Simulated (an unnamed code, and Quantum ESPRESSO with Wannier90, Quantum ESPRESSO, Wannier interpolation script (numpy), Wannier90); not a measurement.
# MoW: Hall conductivities by two programs

Aim: run one cell of MoW through two programs and see how far the Hall conductivities agree.

Calculated with the unnamed code, and Quantum ESPRESSO with Wannier90; PBE, plane waves, spinors with spin–orbit coupling; Wannier interpolation.

**1. The starting structure**

It takes space group Cmmm (No. 65, orthorhombic). The conventional cell has a = 3.159 Å, b = 4.469 Å, c = 4.487 Å, α = 90.00°, β = 90.00°, γ = 90.00°. Nearest to Mo lie 4 Mo at 2.74 Å and 4 W at 2.74 Å. W has 4 W at 2.74 Å and 4 Mo at 2.74 Å nearest. Farther neighbours are not listed.

Structure file:

```cif
data_structure
_symmetry_space_group_name_H-M 'P 1'
_symmetry_Int_Tables_number 1
_cell_length_a 2.7361
_cell_length_b 2.7361
_cell_length_c 4.4866
_cell_angle_alpha 90.000
_cell_angle_beta 90.000
_cell_angle_gamma 109.492
_cell_volume 31.66
loop_
_atom_site_label
_atom_site_type_symbol
_atom_site_fract_x
_atom_site_fract_y
_atom_site_fract_z
_atom_site_occupancy
Mo1 Mo 0.00000 0.00000 0.00000 1
W2 W 0.50000 0.50000 0.50000 1
```

The cell is taken from the Materials Project. The cell comes from a database of computed structures and need not be a phase that has been made.

**2. Self-consistent run, the unnamed code**

Without spin–orbit coupling the spin Hall conductivity of a non-magnetic crystal vanishes, so the run uses two-component states. It also sets the energy scale for the windows of the Wannier step. A path through the zone is solved too, as a test for the model.

The input, input.yaml:

```yaml
crystal:
  lattice:
    - [1.5792827, -2.23429939, 0.0]
    - [1.5792827, 2.23429939, 0.0]
    - [0.0, 0.0, 4.48659404]
  atoms:
    - { symbol: Mo, position: [0.0, 0.0, 0.0] }
    - { symbol: W, position: [0.5, 0.5, 0.5] }
kpoints:
  mp_grid: { grid: [8, 8, 5] }
  band_path:
    path:
      - [0.0, 0.0, 0.0]
      - [-0.5, 0.5, 0.0]
      - [-0.3749041967, 0.6250958033, 0.0]
      - [0.3749041967, 0.3749041967, 0.0]
      - [0.0, 0.0, 0.0]
      - [0.0, 0.0, 0.5]
    npoints: 15
scf:
  occupations: { method: fermi_dirac, width: 0.05 }
  n_extra_bands: 26
  max_iter: 120
hamiltonian:
  xc: pbe
magnetization:
  noncollinear: true
  spin_orbit: true
output:
  write_bands: true
  eigenvalues: true
checkpoint:
  write: ck
```

Launch:

```bash
dft run input.yaml --threads 2 --pin off --max-ram 6144MiB --backend cpu --events-out ev --progress --plain --runs-dir out
```

Numbers of over 12 decimals in the logs are rounded to 6 here.

What it wrote:

```text
scf.n_extra_bands = 26 over 28 filled bands (N_el = 28.0): the run solves 54 bands
Engine: dft, aarch64-unknown-linux-gnu
Pseudopotentials: kind: paw_fr
Pseudopotential: Mo, paw_fr, valence charge 14, recommended cutoff 420 eV (normal), Mo.paw#standard-fr
Pseudopotential: W, paw_fr, valence charge 14, recommended cutoff 420 eV (normal), W.paw#standard-fr
Functional definition: PBE
[...]
k-point 0: bands = [... 24 lower, 20.3315, 20.3315, 20.6316, 20.6316, 22.7454, 22.7454, 23.3443, 23.3443, ... 22 higher]
  k-point 1: bands = [... 24 lower, 20.3164, 20.3164, 20.9283, 20.9283, 21.6149, 21.6149, 23.1692, 23.1692, ... 22 higher]
  k-point 2: bands = [... 24 lower, 19.9931, 19.9931, 20.2323, 20.2323, 22.0993, 22.0993, 22.8369, 22.8369, ... 22 higher]
  k-point 62: bands = [... 24 lower, 20.0385, 20.0385, 21.8293, 21.8293, 22.0576, 22.0576, 22.6859, 22.6859, ... 22 higher]
[key lines of the parts left out:]
SCF converged after 8 iterations
Magnetization: |M| = 0.0000 μB,  M = (+0.0000, +0.0000, +0.0000) μB
Free energy (F): -15366.676765 eV
Fermi energy:    21.645633 eV
```

Wall time 17 s (2 threads of Arm Neoverse V1, shared host); peak memory 0.51 GiB.

This step gave:

| Property | Result |
| --- | --- |
| Fermi energy | 21.65 eV |

The run, held to time reversal, converged; its Fermi energy lies at 21.65 eV on this program's zero.

**3. The Wannier set**

The dense sums are done on a tight-binding model made from this coarse mesh. The frozen window covers the Fermi energy, where the model has to be best; the outer window reaches high to give the trial orbitals states to project on.

Trial orbitals: Mo 5s, Mo 5p, Mo 4d, W 6s, W 6p and W 5d (36 spinor functions). The windows are counted from the Fermi energy of the run before: outer to 39.5 eV above it, frozen to 3.0 eV.

input.yaml, the sections that differ from step 2:

```yaml
kpoints:
  mp_grid: { grid: [8, 8, 5] }
checkpoint:
  read: ck
output:
  wannier:
    kmesh: [5, 5, 3]
    projections:
      - { species: Mo, l: s, shell: 5 }
      - { species: Mo, l: p, shell: 5 }
      - { species: Mo, l: d, shell: 4 }
      - { species: W, l: s, shell: 6 }
      - { species: W, l: p, shell: 6 }
      - { species: W, l: d, shell: 5 }
    seedname: w
    disentanglement: { window: [12.99, 61.11], frozen_window: [12.99, 24.65] }
# crystal, scf, hamiltonian, magnetization: as in step 2
```

What it wrote:

```text
Mo: the file doesn't list 5p, so it is added from the neutral free atom; the dataset's partial waves leave at most 2.4e-3 of an orbital's norm unspanned inside its sphere
W: the file doesn't list 6p, so it is added from the neutral free atom; the dataset's partial waves leave at most 4.2e-4 of an orbital's norm unspanned inside its sphere
[...]
Crystal: 2 atoms, lattice volume = 31.663 Å³
[...]
k-point 0: bands = [... 24 lower, 20.3315, 20.3315, 20.6316, 20.6316, 22.7454, 22.7454, 23.3444, 23.3444, ... 22 higher]
  k-point 1: bands = [... 24 lower, 20.3164, 20.3164, 20.9283, 20.9283, 21.6149, 21.6149, 23.1693, 23.1693, ... 22 higher]
  k-point 2: bands = [... 24 lower, 19.9932, 19.9932, 20.2322, 20.2322, 22.0994, 22.0994, 22.8370, 22.8370, ... 22 higher]
  k-point 62: bands = [... 24 lower, 20.0385, 20.0385, 21.8293, 21.8293, 22.0576, 22.0576, 22.6859, 22.6859, ... 22 higher]
[key lines of the parts left out:]
SCF converged after 2 iterations
Magnetization: |M| = 0.0000 μB,  M = (+0.0000, +0.0000, +0.0000) μB
Free energy (F): -15366.676765 eV
Fermi energy:    21.645635 eV
```

Wall time 44 s (2 threads); peak memory 0.76 GiB; 84 s of CPU time.

The run wrote the overlaps, projections and energies for the next step.

**4. Berry-phase sums**

The spin Berry curvature peaks sharply where spin–orbit coupling splits states near the Fermi energy, so the sum is repeated on finer meshes, and a temperature smooths the occupation step.

A script picks the subspace from the projections, lowers the spread by a short descent, and takes spin and orbital operators from the orthonormalised projections. Pairs of states closer than 0.02 eV are damped in the spin and orbital sums (the key broadening serves the optics alone). Meshes are rounded to multiples of the Wannier mesh, and the results are averaged over the point group, which imposes its zeros and equalities. The tops of the windows are set anew from the energies on the Wannier mesh. 

The input, berry.in:

```
seed = w
model = projections
fermi_energy = 21.64563
temperature = 300
threads = 2
electrons = 12
meshes = 20 20 12  40 40 24  60 60 36
reduce_mesh = true
outer_window = 12.99 58.61
frozen_window = 12.99 24.65
subspace_iterations = 15
spread_steps = 150
start = atomic
broadening = 0.05
bands_file = bands.tsv
path = 0 0 0  -0.5 0.5 0  -0.3749042 0.6250958 0  0.3749042 0.3749042 0  0 0 0  0 0 0.5
check_window = 1.5
```

Launch:

```bash
python berry.py berry.in
```

What it wrote:

```text
Wannier interpolation of Berry-phase quantities

 bands 86, functions 36, k-points 75 (5 5 3), neighbours 8
 states in the outer window: 60 to 68; frozen: 16 to 22
 subspace: Omega_I = 34.3336 A^2 after 15 iterations; least singular value of the projections 3.86e-02; spread descent 150 steps; share on the trial orbitals 0.9912
 total spread 41.8428 A^2
   n      centre (A)                     spread (A^2)
   1   -0.8245   -0.0008   -0.0004     1.2630
   2    0.0005    0.5780    0.5818     1.2933
   3    0.0001   -0.5752    0.5820     1.2935
   4    0.0002    0.5766   -0.5817     1.2931
   5    0.8242    0.0006    0.0002     1.2626
   6   -0.8244    0.0002    0.0001     1.2630
[...]
sums are averaged over 16 operations of the point group (8 with time reversal)
 Fermi level of the model for 12 electrons at 300 K: 21.7215 eV (+76 meV from the typed one)

 bands on the path within 1.5 eV of the Fermi level: miss against the run's own, r.m.s. 37.7 meV, largest 149 meV (752 levels)
 model ready after 27 s

 anomalous Hall conductivity at the Fermi level (S/cm)
   mesh            T = 0: yz          zx          xy    |  T: yz          zx          xy       seconds   points summed
   20   20   12          0.0         0.0         0.0  |         0.0         0.0         0.0       7.1      4800
   40   40   24          0.0         0.0         0.0  |         0.0         0.0         0.0      11.6      7875
   60   60   36          0.0         0.0         0.0  |         0.0         0.0         0.0      33.0     22575
 mesh 20 20 12: spin Hall z:xy x:yz y:zx    -393.4    -593.5    -476.3; orbital    4786.0    4627.7    4943.6; Nernst   0.000   0.000   0.000
 mesh 40 40 24: spin Hall z:xy x:yz y:zx    -462.9    -579.9    -460.7; orbital    4786.7    4658.3    4840.6; Nernst   0.000   0.000   0.000
 mesh 60 60 36: spin Hall z:xy x:yz y:zx    -469.0    -553.8    -487.7; orbital    4797.2    4673.4    4813.6; Nernst   0.000   0.000   0.000
 largest part removed by the averaging on the shifted mesh 20 20 12 (noise of model and mesh): ahc 7, shc 25, ohc 185

 at the Fermi level, T = 300 K: states below 11.992, density of states 0.962 /eV a cell
[...]
plasma energies xx yy zz (eV):    7.654    7.570    7.406
[...]
spin Hall conductivity ((hbar/e) S/cm); rows current, columns field
   x         0.0        0.0        0.0
             0.0        0.0     -553.8
             0.0      478.2        0.0
   y         0.0        0.0      536.0
             0.0        0.0        0.0
          -487.7        0.0        0.0
   z         0.0     -469.0        0.0
           500.6        0.0        0.0
             0.0        0.0        0.0
 orbital (atom-centred) Hall conductivity ((hbar/e) S/cm); rows current, columns field
   x         0.0        0.0        0.0
             0.0        0.0     4673.4
             0.0    -4772.0        0.0
   y         0.0        0.0    -4889.0
             0.0        0.0        0.0
          4813.6        0.0        0.0
   z         0.0     4797.2        0.0
         -4780.8        0.0        0.0
             0.0        0.0        0.0
[...]
done after 79 s
```

The job ended after 79 s (2 threads; peak memory 0.42 GiB).

Counting electrons on the dense mesh moves the Fermi energy by +76 meV from the typed one; the mesh and smearing of the self-consistent run and the miss of the model all enter. All sums of the script use the moved value.

The model follows the run's bands within 1.5 eV of the Fermi energy to 38 meV r.m.s. and 149 meV at worst, inside the 50 and 400 meV that were set as limits.

On the meshes from coarse to fine the spin Hall component z:xy at 300 K reads -393, -463 and -469 (hbar/e) S/cm. The last step changes it by about 1 %.

T = 300 K, mesh [60, 60, 36]. Spin Hall conductivity against shift of the Fermi energy, zero at the neutral filling; values in (hbar/e) S/cm:

```
shift of the Fermi energy (eV)  z:xy   x:yz  y:zx
                         -1.50  -325   -474  -337
                         -1.40  -458   -474  -454
                         -1.30  -442   -512  -567
                         -1.20  -591   -596  -633
                         -1.10  -699   -659  -706
                         -1.00  -742   -695  -733
                         -0.90  -746   -701  -722
                         -0.80  -710   -693  -683
                         -0.65  -718   -712  -700
                         -0.55  -724   -712  -714
                         -0.45  -676   -659  -586
                         -0.35  -598   -644  -550
                         -0.25  -527   -620  -535
                         -0.15  -474   -594  -500
                         -0.05  -468   -566  -497
                          0.00  -469   -554  -488
                          0.05  -494   -549  -461
                          0.15  -562   -551  -401
                          0.25  -610   -533  -385
                          0.35  -550   -497  -376
                          0.45  -456   -472  -396
                          0.55  -401   -422  -384
                          0.65  -367   -387  -378
                          0.80  -341   -359  -373
                          0.90  -331   -354  -376
                          1.00  -344   -348  -374
                          1.10  -343   -354  -371
                          1.20  -319   -332  -339
                          1.30  -279   -286  -283
                          1.40  -251   -188  -210
                          1.50  -114  -13.2  -178
```

**5. Self-consistent run, Quantum ESPRESSO**

The second program starts from the same cell.

The input, scf.in:

```
&control
  calculation = 'scf', prefix = 'w', outdir = './tmp', pseudo_dir = './pseudo'
/
&system
  ibrav = 0, nat = 2, ntyp = 2
  ecutwfc = 68
  occupations = 'smearing', smearing = 'fd', degauss = 0.003675
  nbnd = 55
  noncolin = .true., lspinorb = .true.
/
&electrons
  conv_thr = 1e-09, mixing_beta = 0.4, mixing_mode = 'plain', electron_maxstep = 100
/
CELL_PARAMETERS angstrom
 1.57928270 -2.23429939 0.00000000
 1.57928270 2.23429939 0.00000000
 0.00000000 0.00000000 4.48659404
ATOMIC_SPECIES
 Mo 1.0 Mo.upf
 W 1.0 W.upf
ATOMIC_POSITIONS crystal
 Mo 0.00000000 0.00000000 0.00000000
 W 0.50000000 0.50000000 0.50000000
K_POINTS automatic
 8 8 5 0 0 0
```

Launch:

```bash
OMP_NUM_THREADS=1 mpirun -n 2 pw.x -nk 2 -in scf.in > scf.out
```

What it wrote:

```text
[excerpt: banner, timings and solver notes left out]
Program PWSCF v.7.5 starts
     bravais-lattice index     =            0
     lattice parameter (alat)  =       5.1705  a.u.
     unit-cell volume          =     213.6705 (a.u.)^3
     number of atoms/cell      =            2
     number of atomic types    =            2
     number of electrons       =        28.00
     number of Kohn-Sham states=           55
[...]
Called by electrons:
     Called by c_bands:
     Called by *egterg:
     Called by h_psi:
     General routines
     Parallel routines
=------------------------------------------------------------------------------=
   JOB DONE.
=------------------------------------------------------------------------------=
=------------------------------------------------------------------------------=
   JOB DONE.
=------------------------------------------------------------------------------=
[key lines of the parts left out:]
!    total energy              =    -292.54840682 Ry
the Fermi energy is    21.7436 ev
convergence has been achieved in  10 iterations
```

Read from the output:

```yaml
fermi_energy: 21.74 eV
```

The run, held to time reversal, converged; its Fermi energy lies at 21.74 eV on this program's zero.

**6. Non-self-consistent run**

This interface needs every point of a uniform mesh, without symmetry, and many empty states for the outer window.

The input, nscf.in:

```
&control
  calculation = 'nscf', prefix = 'w', outdir = './tmp', pseudo_dir = './pseudo', verbosity = 'low'
/
&system
  ibrav = 0, nat = 2, ntyp = 2
  ecutwfc = 68
  occupations = 'smearing', smearing = 'fd', degauss = 0.003675
  nbnd = 90
  noncolin = .true., lspinorb = .true.
  nosym = .true., noinv = .true.
/
&electrons
  conv_thr = 1e-09, mixing_beta = 0.4, mixing_mode = 'plain', electron_maxstep = 100, diago_full_acc = .true.
/
CELL_PARAMETERS angstrom
 1.57928270 -2.23429939 0.00000000
 1.57928270 2.23429939 0.00000000
 0.00000000 0.00000000 4.48659404
ATOMIC_SPECIES
 Mo 1.0 Mo.upf
 W 1.0 W.upf
ATOMIC_POSITIONS crystal
 Mo 0.00000000 0.00000000 0.00000000
 W 0.50000000 0.50000000 0.50000000
K_POINTS crystal
75
 0.0000000000 0.0000000000 0.0000000000 0.01333333
 0.0000000000 0.0000000000 0.3333333333 0.01333333
 0.0000000000 0.0000000000 0.6666666667 0.01333333
 ... (the rest of the uniform mesh)
```

Launch:

```bash
OMP_NUM_THREADS=1 mpirun -n 2 pw.x -nk 2 -in nscf.in > nscf.out
```

What it wrote:

```text
[excerpt: banner, timings and solver notes left out]
[banner, memory and clock lines left out]
     bravais-lattice index     =            0
     lattice parameter (alat)  =       5.1705  a.u.
     unit-cell volume          =     213.6705 (a.u.)^3
     number of atoms/cell      =            2
     number of atomic types    =            2
     number of electrons       =        28.00
     number of Kohn-Sham states=           90
     kinetic-energy cutoff     =      68.0000  Ry
     charge density cutoff     =     272.0000  Ry
[...]
45.1983  45.1983  46.9431  46.9431  49.1572  49.1572  49.7112  49.7112
    50.2754  50.2754  51.0710  51.0710  52.2138  52.2138  53.9319  53.9319
    55.3845  55.3845  56.1977  56.1977  56.5241  56.5241  56.9468  56.9468
    61.3023  61.3023  61.6927  61.6927  62.8756  62.8756  63.6544  63.6544
    64.7411  64.7411
     the Fermi energy is    21.7840 ev
     (compare with:    21.7436 eV, computed in scf)
     XML data file, pseudopotentials, collected wavefunctions
```

**7. Overlaps, projections and spin matrices**

Overlaps between neighbouring points give spreads and the position operator; the spin matrices serve the spin current.

The input, pw2wan.in:

```
&inputpp
  outdir = './tmp', prefix = 'w', seedname = 'w'
  write_mmn = .true., write_amn = .true., write_spn = .true., spn_formatted = .true.
/
```

Launch:

```bash
OMP_NUM_THREADS=1 mpirun -n 2 pw2wannier90.x -in pw2wan.in > pw2wannier90.out
```

What it wrote:

```text
[excerpt: banner, timings and solver notes left out]
[banner, memory and clock lines left out]
     Reading nscf_save data
     ./tmp/w.save/
     IMPORTANT: XC functional enforced from input :
     Exchange-correlation= PBE
                           (   1   4   3   4   0   0   0)
     Any further DFT definition will be discarded
     Please, verify this is what you really want
     Reading collected, re-writing distributed wavefunctions
      Spin CASE ( non-collinear )
  Wannier mode is: standalone
  -----------------
  *** Reading nnkp
  -----------------
[...]
0.000000    0.000000    0.000000  1  1  1    1.000000
[... cut ...]
  *** Compute  A projections
  Number of local k points =       75
  AMN calculated
  ---------------
  *** Compute  M
  ---------------
  Number of local k points =       75
  MMN calculated
  ------------------
  *** Compute  Spin
  ------------------
  Number of local k points =       75
  SPIN calculated
  *** Orbital terms are not computed
  *** SHC terms are not computed
  ----------------
  *** Write bands
  ----------------
  *** Plot info is not printed
  *** Parity info is not printed
  ------------
  *** Stop pp
  ------------
     Internal routines:
     Internal routines:
```

**8. Wannier90**

The subspace is chosen for smoothness across the zone with the frozen states kept; with no localisation steps the functions are the projections of the trial orbitals on that subspace.

The input, w.win:

```
num_wann = 36
num_bands = 74
exclude_bands = 1-16
dis_win_max = 63.23
dis_froz_max = 24.74
dis_num_iter = 100
dis_conv_tol = 1e-7
dis_mix_ratio = 0.8
num_iter = 0
conv_tol = 1e-6
conv_window = 4
num_print_cycles = 50
guiding_centres = true
spinors = true
spn_formatted = true
write_u_matrices = true
begin projections
f=0.000000,0.000000,0.000000:s;p;d
f=0.500000,0.500000,0.500000:s;p;d
end projections
begin unit_cell_cart
ang
 1.57928270 -2.23429939 0.00000000
 1.57928270 2.23429939 0.00000000
 0.00000000 0.00000000 4.48659404
end unit_cell_cart
begin atoms_frac
Mo 0.00000000 0.00000000 0.00000000
W 0.50000000 0.50000000 0.50000000
end atoms_frac
mp_grid = 5 5 3
begin kpoints
 0.0000000000 0.0000000000 0.0000000000
 0.0000000000 0.0000000000 0.3333333333
 0.0000000000 0.0000000000 0.6666666667
 ... (the rest of the uniform mesh)
end kpoints
```

Launch:

```bash
OMP_NUM_THREADS=1 mpirun -n 2 wannier90.x w > wannier90.out
```

What it wrote:

```text
[excerpt: banners, tables of k-points and intermediate centres left out]
                                    SYSTEM
                                    ------
                              Lattice Vectors (Ang)
                    a_1     1.579283  -2.234299   0.000000
                    a_2     1.579283   2.234299   0.000000
                    a_3     0.000000   0.000000   4.486594
                   Unit Cell Volume:      31.66271  (Ang^3)
                        Reciprocal-Space Vectors (Ang^-1)
                    b_1     1.989253  -1.406075   0.000000
[...]
 All done: wannier90 exiting
```

Hardware: 2 MPI ranks.

Wannier90's subspace iteration was stopped at its cap, which is common practice; the check of the interpolation is the first test of the model.

This step gave:

```
gauge-invariant spread : 32.58 Å²
diagonal spread        : 0.003123 Å²
off-diagonal spread    : 22.49 Å²
total spread           : 55.07 Å²
```

Interpolated by postw90 (geninterp) along a path through the zone, the model misses the run's bands near the Fermi energy by 42 meV r.m.s. (192 meV at most).

(Part 1 of 2 ends here.)

[Logs and program files are shortened in this print: banners, set-up blocks, solver, clock and traceback lines can be left out without a mark of their own.]

[Logs are printed without paths, hosts, clocks, repeated set-up lines and the standing remarks that a program may print on its own settings, such as how far it seeks lower states.]

[Hosts, paths, dates, database ids (printed as entryN), source tags and the programs' standing remarks are cut or masked in the printed files.]

[Where a cell is said to come from a database of computed structures, the database is the Materials Project.]

[Lattice constants of own cells that a recipe calls measured were typed without a cited source.]
